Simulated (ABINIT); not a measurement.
## Beyond one shot: Li3OBr (Pm-3m)

How far does self-consistency move the gap of Li3OBr (Pm-3m)?

Main program and level: ABINIT 10.8.3; LDA and many-body steps on it, plane waves.

Report form: the programs' logs are mostly left out.

**1. The starting structure**

Symmetry: Pm-3m, No. 221, cubic system. Conventional cell: a = 3.949 Å, b = 3.949 Å, c = 3.949 Å, α = 90.00°, β = 90.00°, γ = 90.00°. Nearest to Li lie 2 O at 1.97 Å and 8 Li at 2.79 Å and 4 Br at 2.79 Å. Nearest to Br lie 12 Li at 2.79 Å. O has 6 Li at 1.97 Å nearest. Farther neighbours and most contacts between anions are not listed.

Structure file:

```cif
data_structure
_symmetry_space_group_name_H-M 'Pm-3m'
_symmetry_Int_Tables_number 221
_cell_length_a 3.9486
_cell_length_b 3.9486
_cell_length_c 3.9486
_cell_angle_alpha 90.000
_cell_angle_beta 90.000
_cell_angle_gamma 90.000
_cell_volume 61.57
loop_
_atom_site_label
_atom_site_type_symbol
_atom_site_symmetry_multiplicity
_atom_site_Wyckoff_symbol
_atom_site_fract_x
_atom_site_fract_y
_atom_site_fract_z
_atom_site_occupancy
Li1 Li 3 d 0.50000 0.00000 0.00000 1
Br1 Br 1 b 0.50000 0.50000 0.50000 1
O1 O 1 a 0.00000 0.00000 0.00000 1
```

The cell and positions are those that the Materials Project relaxed with its own functionals (PBE, PBE+U or r2SCAN), kept fixed.

**2. Empty states on the mesh, 2×2×2 mesh, 55 bands**

This step: ABINIT 10.8.3; DFT, LDA, plane waves, norm-conserving pseudopotentials.

The sums over transitions need many empty states on a uniform mesh; this step solves for them.

The input, run.abi:

```
acell 3*1.0 Angstrom
rprim 
  3.948643000000 0.000000000000 0.000000000000
  0.000000000000 3.948643000000 0.000000000000
  0.000000000000 0.000000000000 3.948643000000
ntypat 3
znucl 3 35 8
natom 5
typat 1 1 1 2 3
xred 
  0.500000000000 0.000000000000 0.000000000000
  0.000000000000 0.000000000000 0.500000000000
  0.000000000000 0.500000000000 0.000000000000
  0.500000000000 0.500000000000 0.500000000000
  0.000000000000 0.000000000000 0.000000000000
pp_dirpath "pseudos"
pseudos "Li.upf, Br.upf, O.upf"
ecut 36
ngkpt 2 2 2
nshiftk 1
shiftk 0 0 0
kptopt 1
chksymbreak 0
iscf -2
irdden 1
istwfk *1
nband 55
nbdbuf 4
tolwfr 1e-09
nstep 60
prtvol 0
indata_prefix "in"
outdata_prefix "out"
tmpdata_prefix "tmp"
```

Launch:

```
$ OMP_NUM_THREADS=1 mpirun -n 4 abinit run.abi > log
```

Run time: 9.1 s. Hardware: 4 MPI ranks of Arm Neoverse V2, shared host; peak memory 0.29 GiB.

Numbers from this step:

| Property | Result |
| --- | --- |
| gap | 4.253 eV |
| k of the valence top | 0.5, 0.5, 0 |
| k of the conduction bottom | 0.5, 0.5, 0 |
| least direct gap | 4.253 eV |
| k points computed | 4 |
| lowest point of the top converged band, above the valence top | 38.16 eV |

On this mesh the gap is 4.253 eV.

The density comes from a self-consistent run that is not shown.

**3. Screening, 2×2×2 mesh, 51 bands, screening to 106.1 eV**

The RPA dielectric matrix is built and inverted for each q.

This step: RPA screening on LDA, plane waves, norm-conserving pseudopotentials.

Edit run.abi of step 2 so:

```diff
@@ -23,10 +23,11 @@
 chksymbreak 0
-iscf -2
-irdden 1
 istwfk *1
-nband 55
-nbdbuf 4
-tolwfr 1e-09
-nstep 60
-prtvol 0
+occopt 1
+irdwfk 1
+optdriver 3
+nband 51
+ecuteps 3.9
+inclvkb 2
+awtr 1
+symchi 1
 indata_prefix "in"
```

It took 3.8 s on 4 MPI ranks; peak memory 0.53 GiB; 15 s of CPU time.

Numbers from this step:

```
ε∞ with local fields, on this mesh, along the program's q direction : 4.484
the same without local fields                                       : 5.034
plasma frequency                                                    : 22.20 eV
plane waves in the screening matrix                                 : 171
```

Local fields lower ε∞ by 11 %. On a Γ-centred mesh this coarse the value itself is usually too large, while a short band sum pulls it down.

**4. G0W0**

The self-energy is evaluated for the states that the input lists, and the levels follow from it, in one-shot runs by the linearised quasiparticle equation.

This step: G0W0 on LDA, plane waves, norm-conserving pseudopotentials.

Edit run.abi of step 3 so:

```diff
@@ -26,8 +26,17 @@
 irdwfk 1
-optdriver 3
+optdriver 4
 nband 51
+gwcalctyp 0
+ecutsigx 36
+symsigma 1
+nkptgw 2
+kptgw 
+  0.5000000000 0.5000000000 0.0000000000
+  0.0000000000 0.0000000000 0.0000000000
+bdgw 
+  10 13
+  9 14
 ecuteps 3.9
-inclvkb 2
-awtr 1
-symchi 1
+irdscr 1
+ppmodel 1
 indata_prefix "in"
```

It took 3.4 s on 4 MPI ranks; peak memory 0.56 GiB.

This step gave:

```yaml
g0w0_gap_on_the_points_computed: 5.976 eV
starting_gap_on_the_mesh: 4.253 eV
k_of_the_valence_top: 0.5, 0.5, 0
k_of_the_conduction_bottom: 0.5, 0.5, 0
z_at_the_valence_top: 0.771
z_at_the_conduction_bottom: 0.838
least_direct_g0w0_gap_on_the_computed_points: 5.976 eV
```

The gap on the mesh goes from 4.25 eV to 5.98 eV, a correction of +1.72 eV.

**5. evGW0, cycle 1**

This step: evGW0 on LDA, plane waves, norm-conserving pseudopotentials.

Edit run.abi of step 4 so:

```diff
@@ -28,12 +28,16 @@
 nband 51
-gwcalctyp 0
+gwcalctyp 10
 ecutsigx 36
 symsigma 1
-nkptgw 2
+nkptgw 4
 kptgw 
+  0.0000000000 0.0000000000 0.0000000000
+  0.5000000000 0.0000000000 0.0000000000
   0.5000000000 0.5000000000 0.0000000000
-  0.0000000000 0.0000000000 0.0000000000
+  0.5000000000 0.5000000000 0.5000000000
 bdgw 
-  10 13
-  9 14
+  6 20
+  6 20
+  6 20
+  6 20
 ecuteps 3.9
```

Wall time 9.7 s (4 MPI ranks); peak memory 0.89 GiB.

Numbers from this step:

```yaml
quasiparticle_gap_on_the_mesh: 6.35 eV
gap_of_the_density_functional_on_the_mesh: 4.253 eV
k_of_the_valence_top: 0.5, 0.5, 0
k_of_the_conduction_bottom: 0.5, 0.5, 0
z_at_the_valence_top: 0.771
z_at_the_conduction_bottom: 0.838
least_direct_quasiparticle_gap_on_the_computed_points: 6.35 eV
```

Against G0W0 in ABINIT (2×2×2 mesh, 51 bands, screening to 106.1 eV, Godby-Needs plasmon pole), the gap moves by +0.374 eV. This first cycle still uses the starting levels; it takes the full correction, at all points of the mesh, and its linearised value is 5.976 eV.

**6. evGW0, cycle 2**

The corrected levels of the last cycle go back in.

Edit run.abi of step 5 so:

```diff
@@ -45,2 +45,3 @@
 ppmodel 1
+irdqps 1
 indata_prefix "in"
```

It took 9.5 s on 4 MPI ranks; peak memory 0.96 GiB.

Numbers from this step:

```
quasiparticle gap on the mesh                         : 6.263 eV
gap of the density functional on the mesh             : 4.253 eV
k of the valence top                                  : 0.5, 0.5, 0
k of the conduction bottom                            : 0.5, 0.5, 0
least direct quasiparticle gap on the computed points : 6.263 eV
```

Against the cycle before, the gap moves by −0.087 eV.

**7. evGW0, cycle 3**

run.abi is that of step 6.

Elapsed: 9.3 s, on 4 MPI ranks; peak memory 0.96 GiB.

Numbers from this step:

```yaml
quasiparticle_gap_on_the_mesh: 6.264 eV
gap_of_the_density_functional_on_the_mesh: 4.253 eV
k_of_the_valence_top: 0.5, 0.5, 0
k_of_the_conduction_bottom: 0.5, 0.5, 0
least_direct_quasiparticle_gap_on_the_computed_points: 6.264 eV
```

Against the cycle before, the gap moves by +0.001 eV.

**8. Screening, 2×2×2 mesh, 51 bands, screening to 106.1 eV**

This step: RPA screening on LDA, plane waves, norm-conserving pseudopotentials.

Edit run.abi of step 7 so:

```diff
@@ -26,22 +26,13 @@
 irdwfk 1
-optdriver 4
+optdriver 3
 nband 51
+ecuteps 3.9
+inclvkb 2
+awtr 1
+symchi 1
 gwcalctyp 10
-ecutsigx 36
-symsigma 1
-nkptgw 4
-kptgw 
-  0.0000000000 0.0000000000 0.0000000000
-  0.5000000000 0.0000000000 0.0000000000
-  0.5000000000 0.5000000000 0.0000000000
-  0.5000000000 0.5000000000 0.5000000000
-bdgw 
-  6 20
-  6 20
-  6 20
-  6 20
-ecuteps 3.9
-irdscr 1
-ppmodel 1
-irdqps 1
+mbpt_sciss 2.153 eV
+nqptdm 1
+qptdm 
+  0 0 0
 indata_prefix "in"
```

It took 3.3 s on 4 MPI ranks; peak memory 0.53 GiB.

This step gave:

```yaml
eps_infinity_with_local_fields_on_this_mesh_along_the_program_s_q_direction: 3.702
the_same_without_local_fields: 4.09
plasma_frequency: 22.20 eV
plane_waves_in_the_screening_matrix: 171
```

This screening uses the functional's bands under a rigid shift, the mean opening of the cycle before.

**9. Screening, 2×2×2 mesh, 51 bands, screening to 106.1 eV**

This step: RPA screening on LDA from quasiparticle energies, plane waves, norm-conserving pseudopotentials.

Edit run.abi of step 8 so:

```diff
@@ -32,7 +32,9 @@
 symchi 1
+irdqps 1
 gwcalctyp 10
-mbpt_sciss 2.153 eV
-nqptdm 1
+nqptdm 3
 qptdm 
-  0 0 0
+  0.5000000000 0.0000000000 0.0000000000
+  0.5000000000 0.5000000000 0.0000000000
+  0.5000000000 0.5000000000 0.5000000000
 indata_prefix "in"
```

The input, mrgscr.stdin:

```
2
merged
q0_SCR
out_SCR
1
```

Launch:

```
$ OMP_NUM_THREADS=1 mpirun -n 4 abinit run.abi > log; mrgscr < mrgscr.stdin
```

Wall time 2.8 s (4 MPI ranks); peak memory 0.12 GiB; 11 s of CPU time.

This step gave:

| Item | Value |
| --- | --- |
| plasma frequency | 22.20 eV |
| plane waves in the screening matrix | 171 |

This screening reads the quasiparticle levels of the cycle before.

**10. evGW, cycle 1**

This step: evGW on LDA, plane waves, norm-conserving pseudopotentials.

Edit run.abi of step 9 so:

```diff
@@ -26,12 +26,10 @@
 irdwfk 1
-optdriver 3
+optdriver 4
 nband 51
-ecuteps 3.9
-inclvkb 2
-awtr 1
-symchi 1
-irdqps 1
 gwcalctyp 10
-nqptdm 3
-qptdm 
+ecutsigx 36
+symsigma 1
+nkptgw 4
+kptgw 
+  0.0000000000 0.0000000000 0.0000000000
   0.5000000000 0.0000000000 0.0000000000
@@ -39,2 +37,11 @@
   0.5000000000 0.5000000000 0.5000000000
+bdgw 
+  6 20
+  6 20
+  6 20
+  6 20
+ecuteps 3.9
+irdscr 1
+ppmodel 1
+irdqps 1
 indata_prefix "in"
```

Launch:

```
$ OMP_NUM_THREADS=1 mpirun -n 4 abinit run.abi > log
```

The job ended after 9.5 s (4 MPI ranks; peak memory 0.96 GiB).

This step gave:

| Property | Result |
| --- | --- |
| quasiparticle gap on the mesh | 6.755 eV |
| gap of the density functional on the mesh | 4.253 eV |
| k of the valence top | 0.5, 0.5, 0 |
| k of the conduction bottom | 0.5, 0.5, 0 |
| least direct quasiparticle gap on the computed points | 6.755 eV |

Against G0W0 in ABINIT (2×2×2 mesh, 51 bands, screening to 106.1 eV, Godby-Needs plasmon pole), the gap moves by +0.779 eV.

**11. Screening, 2×2×2 mesh, 51 bands, screening to 106.1 eV**

This step: RPA screening on LDA, plane waves, norm-conserving pseudopotentials.

Edit run.abi of step 10 so:

```diff
@@ -26,22 +26,13 @@
 irdwfk 1
-optdriver 4
+optdriver 3
 nband 51
+ecuteps 3.9
+inclvkb 2
+awtr 1
+symchi 1
 gwcalctyp 10
-ecutsigx 36
-symsigma 1
-nkptgw 4
-kptgw 
-  0.0000000000 0.0000000000 0.0000000000
-  0.5000000000 0.0000000000 0.0000000000
-  0.5000000000 0.5000000000 0.0000000000
-  0.5000000000 0.5000000000 0.5000000000
-bdgw 
-  6 20
-  6 20
-  6 20
-  6 20
-ecuteps 3.9
-irdscr 1
-ppmodel 1
-irdqps 1
+mbpt_sciss 2.668 eV
+nqptdm 1
+qptdm 
+  0 0 0
 indata_prefix "in"
```

Run time: 3.4 s. Hardware: 4 MPI ranks; peak memory 0.53 GiB.

This step gave:

```yaml
eps_infinity_with_local_fields_on_this_mesh_along_the_program_s_q_direction: 3.569
the_same_without_local_fields: 3.931
plasma_frequency: 22.20 eV
plane_waves_in_the_screening_matrix: 171
```

This screening uses the functional's bands under a rigid shift, the mean opening of the cycle before.

**12. Screening, 2×2×2 mesh, 51 bands, screening to 106.1 eV**

This step: RPA screening on LDA from quasiparticle energies, plane waves, norm-conserving pseudopotentials.

Edit run.abi of step 11 so:

```diff
@@ -32,7 +32,9 @@
 symchi 1
+irdqps 1
 gwcalctyp 10
-mbpt_sciss 2.668 eV
-nqptdm 1
+nqptdm 3
 qptdm 
-  0 0 0
+  0.5000000000 0.0000000000 0.0000000000
+  0.5000000000 0.5000000000 0.0000000000
+  0.5000000000 0.5000000000 0.5000000000
 indata_prefix "in"
```

mrgscr.stdin is that of step 9.

Launch:

```
$ OMP_NUM_THREADS=1 mpirun -n 4 abinit run.abi > log; mrgscr < mrgscr.stdin
```

Run time: 2.8 s. Hardware: 4 MPI ranks; peak memory 0.12 GiB; 11 s of CPU time.

This step gave:

```yaml
plasma_frequency: 22.20 eV
plane_waves_in_the_screening_matrix: 171
```

This screening reads the quasiparticle levels of the cycle before.

**13. evGW, cycle 2**

This step: evGW on LDA, plane waves, norm-conserving pseudopotentials.

Edit run.abi of step 12 so:

```diff
@@ -26,12 +26,10 @@
 irdwfk 1
-optdriver 3
+optdriver 4
 nband 51
-ecuteps 3.9
-inclvkb 2
-awtr 1
-symchi 1
-irdqps 1
 gwcalctyp 10
-nqptdm 3
-qptdm 
+ecutsigx 36
+symsigma 1
+nkptgw 4
+kptgw 
+  0.0000000000 0.0000000000 0.0000000000
   0.5000000000 0.0000000000 0.0000000000
@@ -39,2 +37,11 @@
   0.5000000000 0.5000000000 0.5000000000
+bdgw 
+  6 20
+  6 20
+  6 20
+  6 20
+ecuteps 3.9
+irdscr 1
+ppmodel 1
+irdqps 1
 indata_prefix "in"
```

Launch:

```
$ OMP_NUM_THREADS=1 mpirun -n 4 abinit run.abi > log
```

Elapsed: 9.6 s, on 4 MPI ranks; peak memory 0.96 GiB.

This step gave:

- quasiparticle gap on the mesh: 6.837 eV
- gap of the density functional on the mesh: 4.253 eV
- k of the valence top: 0.5, 0.5, 0
- k of the conduction bottom: 0.5, 0.5, 0
- least direct quasiparticle gap on the computed points: 6.837 eV

Against the cycle before, the gap moves by +0.082 eV.

**14. Screening, 2×2×2 mesh, 51 bands, screening to 106.1 eV**

This step: RPA screening on LDA, plane waves, norm-conserving pseudopotentials.

Edit run.abi of step 13 so:

```diff
@@ -26,22 +26,13 @@
 irdwfk 1
-optdriver 4
+optdriver 3
 nband 51
+ecuteps 3.9
+inclvkb 2
+awtr 1
+symchi 1
 gwcalctyp 10
-ecutsigx 36
-symsigma 1
-nkptgw 4
-kptgw 
-  0.0000000000 0.0000000000 0.0000000000
-  0.5000000000 0.0000000000 0.0000000000
-  0.5000000000 0.5000000000 0.0000000000
-  0.5000000000 0.5000000000 0.5000000000
-bdgw 
-  6 20
-  6 20
-  6 20
-  6 20
-ecuteps 3.9
-irdscr 1
-ppmodel 1
-irdqps 1
+mbpt_sciss 2.749 eV
+nqptdm 1
+qptdm 
+  0 0 0
 indata_prefix "in"
```

Wall time 3.4 s (4 MPI ranks); peak memory 0.53 GiB.

Numbers from this step:

* ε∞ with local fields, on this mesh, along the program's q direction: 3.550
* the same without local fields: 3.907
* plasma frequency: 22.20 eV
* plane waves in the screening matrix: 171

This screening uses the functional's bands under a rigid shift, the mean opening of the cycle before.

**15. Screening, 2×2×2 mesh, 51 bands, screening to 106.1 eV**

This step: RPA screening on LDA from quasiparticle energies, plane waves, norm-conserving pseudopotentials.

Edit run.abi of step 14 so:

```diff
@@ -32,7 +32,9 @@
 symchi 1
+irdqps 1
 gwcalctyp 10
-mbpt_sciss 2.749 eV
-nqptdm 1
+nqptdm 3
 qptdm 
-  0 0 0
+  0.5000000000 0.0000000000 0.0000000000
+  0.5000000000 0.5000000000 0.0000000000
+  0.5000000000 0.5000000000 0.5000000000
 indata_prefix "in"
```

mrgscr.stdin is that of step 12.

Launch:

```
$ OMP_NUM_THREADS=1 mpirun -n 4 abinit run.abi > log; mrgscr < mrgscr.stdin
```

It took 2.8 s on 4 MPI ranks; peak memory 0.12 GiB.

Numbers from this step:

```
plasma frequency                    : 22.20 eV
plane waves in the screening matrix : 171
```

This screening reads the quasiparticle levels of the cycle before.

**16. evGW, cycle 3**

This step: evGW on LDA, plane waves, norm-conserving pseudopotentials.

Edit run.abi of step 15 so:

```diff
@@ -26,12 +26,10 @@
 irdwfk 1
-optdriver 3
+optdriver 4
 nband 51
-ecuteps 3.9
-inclvkb 2
-awtr 1
-symchi 1
-irdqps 1
 gwcalctyp 10
-nqptdm 3
-qptdm 
+ecutsigx 36
+symsigma 1
+nkptgw 4
+kptgw 
+  0.0000000000 0.0000000000 0.0000000000
   0.5000000000 0.0000000000 0.0000000000
@@ -39,2 +37,11 @@
   0.5000000000 0.5000000000 0.5000000000
+bdgw 
+  6 20
+  6 20
+  6 20
+  6 20
+ecuteps 3.9
+irdscr 1
+ppmodel 1
+irdqps 1
 indata_prefix "in"
```

Launch:

```
$ OMP_NUM_THREADS=1 mpirun -n 4 abinit run.abi > log
```

Run time: 9.8 s. Hardware: 4 MPI ranks; peak memory 0.89 GiB.

This step gave:

```yaml
quasiparticle_gap_on_the_mesh: 6.848 eV
gap_of_the_density_functional_on_the_mesh: 4.253 eV
k_of_the_valence_top: 0.5, 0.5, 0
k_of_the_conduction_bottom: 0.5, 0.5, 0
least_direct_quasiparticle_gap_on_the_computed_points: 6.848 eV
```

Against the cycle before, the gap moves by +0.011 eV.

**17. Screening, 2×2×2 mesh, 51 bands, screening to 106.1 eV**

This step: RPA screening on LDA, plane waves, norm-conserving pseudopotentials.

Edit run.abi of step 16 so:

```diff
@@ -26,22 +26,13 @@
 irdwfk 1
-optdriver 4
+optdriver 3
 nband 51
+ecuteps 3.9
+inclvkb 2
+awtr 1
+symchi 1
 gwcalctyp 10
-ecutsigx 36
-symsigma 1
-nkptgw 4
-kptgw 
-  0.0000000000 0.0000000000 0.0000000000
-  0.5000000000 0.0000000000 0.0000000000
-  0.5000000000 0.5000000000 0.0000000000
-  0.5000000000 0.5000000000 0.5000000000
-bdgw 
-  6 20
-  6 20
-  6 20
-  6 20
-ecuteps 3.9
-irdscr 1
-ppmodel 1
-irdqps 1
+mbpt_sciss 2.761 eV
+nqptdm 1
+qptdm 
+  0 0 0
 indata_prefix "in"
```

It took 3.4 s on 4 MPI ranks; peak memory 0.53 GiB; 13 s of CPU time.

Numbers from this step:

```yaml
eps_infinity_with_local_fields_on_this_mesh_along_the_program_s_q_direction: 3.547
the_same_without_local_fields: 3.904
plasma_frequency: 22.20 eV
plane_waves_in_the_screening_matrix: 171
```

This screening uses the functional's bands under a rigid shift, the mean opening of the cycle before.

**18. Screening, 2×2×2 mesh, 51 bands, screening to 106.1 eV**

This step: RPA screening on LDA from quasiparticle energies, plane waves, norm-conserving pseudopotentials.

Edit run.abi of step 17 so:

```diff
@@ -32,7 +32,9 @@
 symchi 1
+irdqps 1
 gwcalctyp 10
-mbpt_sciss 2.761 eV
-nqptdm 1
+nqptdm 3
 qptdm 
-  0 0 0
+  0.5000000000 0.0000000000 0.0000000000
+  0.5000000000 0.5000000000 0.0000000000
+  0.5000000000 0.5000000000 0.5000000000
 indata_prefix "in"
```

mrgscr.stdin is that of step 15.

Launch:

```
$ OMP_NUM_THREADS=1 mpirun -n 4 abinit run.abi > log; mrgscr < mrgscr.stdin
```

It took 2.8 s on 4 MPI ranks; peak memory 0.11 GiB; 11 s of CPU time.

This step gave:

```
plasma frequency                    : 22.20 eV
plane waves in the screening matrix : 171
```

This screening reads the quasiparticle levels of the cycle before.

**19. evGW, cycle 4**

This step: evGW on LDA, plane waves, norm-conserving pseudopotentials.

Edit run.abi of step 18 so:

```diff
@@ -26,12 +26,10 @@
 irdwfk 1
-optdriver 3
+optdriver 4
 nband 51
-ecuteps 3.9
-inclvkb 2
-awtr 1
-symchi 1
-irdqps 1
 gwcalctyp 10
-nqptdm 3
-qptdm 
+ecutsigx 36
+symsigma 1
+nkptgw 4
+kptgw 
+  0.0000000000 0.0000000000 0.0000000000
   0.5000000000 0.0000000000 0.0000000000
@@ -39,2 +37,11 @@
   0.5000000000 0.5000000000 0.5000000000
+bdgw 
+  6 20
+  6 20
+  6 20
+  6 20
+ecuteps 3.9
+irdscr 1
+ppmodel 1
+irdqps 1
 indata_prefix "in"
```

Launch:

```
$ OMP_NUM_THREADS=1 mpirun -n 4 abinit run.abi > log
```

Elapsed: 9.5 s, on 4 MPI ranks; peak memory 0.96 GiB.

This step gave:

- quasiparticle gap on the mesh: 6.85 eV
- gap of the density functional on the mesh: 4.253 eV
- k of the valence top: 0.5, 0.5, 0
- k of the conduction bottom: 0.5, 0.5, 0
- least direct quasiparticle gap on the computed points: 6.85 eV

Against the cycle before, the gap moves by +0.002 eV.

**20. Side by side**

Times are wall times on 4 MPI ranks of Arm Neoverse V2, shared host, good to a factor of about two. A run's time includes the screening step that it read.

```tsv
run	mesh	bands	screening cutoff (eV)	DFT gap (eV)	gap on the mesh (eV)	direct (eV)	ε∞ used	time
G0W0	2×2×2	51	106.1	4.253	5.976	5.976	4.48	7.2 s
evGW0, cycle 1	2×2×2	51	106.1	4.253	6.350	6.350	4.48	14 s
evGW0, cycle 2	2×2×2	51	106.1	4.253	6.263	6.263	4.48	13 s
evGW0, cycle 3	2×2×2	51	106.1	4.253	6.264	6.264	4.48	13 s
evGW, cycle 1	2×2×2	51	106.1	4.253	6.755	6.755	3.70	16 s
evGW, cycle 2	2×2×2	51	106.1	4.253	6.837	6.837	3.57	16 s
evGW, cycle 3	2×2×2	51	106.1	4.253	6.848	6.848	3.55	16 s
evGW, cycle 4	2×2×2	51	106.1	4.253	6.850	6.850	3.55	16 s
```

**21. Outcome**

| Item | Value |
| --- | --- |
| G0W0 | 5.976 eV |
| evGW0, cycle 1 | 6.350 eV |
| evGW0, cycle 2 | 6.263 eV |
| evGW0, cycle 3 | 6.264 eV |
| evGW, cycle 1 | 6.755 eV |
| evGW, cycle 2 | 6.837 eV |
| evGW, cycle 3 | 6.848 eV |
| evGW, cycle 4 | 6.850 eV |
| known limits | not at the basis limit; no spin-orbit coupling; coarse k mesh |

**Reading.** Only the bands that the input lists are updated; the others, empty or deep, keep the functional's energies or take a rigid shift. The evGW loop starts from the last levels of evGW0, so its cycles and time come on top of those. evGW0 ends at 6.26 eV, +0.29 eV from G0W0, after 3 cycles that took 29 s beside the first screening; the last moved the gap by 0.001 eV. evGW ends at 6.85 eV, +0.87 eV from G0W0, after 4 cycles that took 63 s beside the first screening; the last moved the gap by 0.002 eV. The first cycle of evGW0 takes the full correction, without the factor Z, so it overshoots the one-shot value. Bands and cutoff are finite, so the gap is not at the basis limit. The miss can reach some tenths of an eV and take either sign; the mesh is an error of its own. The 2×2×2 mesh is coarse for this cell, which bears on the long-range parts of exchange and screening. In the updated screening the q = 0 part is built from Kohn-Sham bands under a rigid shift, the other q from the quasiparticle levels. The many-body steps are scalar-relativistic: spin-orbit coupling is not in them.

[Paths, hosts, dates, memory and timing lines, banners, echoed tables and standing remarks are left out of the program output.]

[Logs are printed without paths, hosts, clocks, repeated set-up lines and the standing remarks that a program may print on its own settings, such as how far it seeks lower states.]

[Runs of the session that timed out or met a known fault of the program may be left out.]

[Hosts, paths, dates, database ids (printed as entryN), source tags and the programs' standing remarks are cut or masked in the printed files.]

[G0W0 gaps are taken among the corrected bands and points alone; a level outside them can change the order at an edge.]

[Where the unnamed code stands beside ABINIT at settings called matched, ABINIT's density can come from a denser mesh and the files from another edition; pairs whose starting gaps differed by over 0.03 eV were left out, so agreement reads better than it is.]
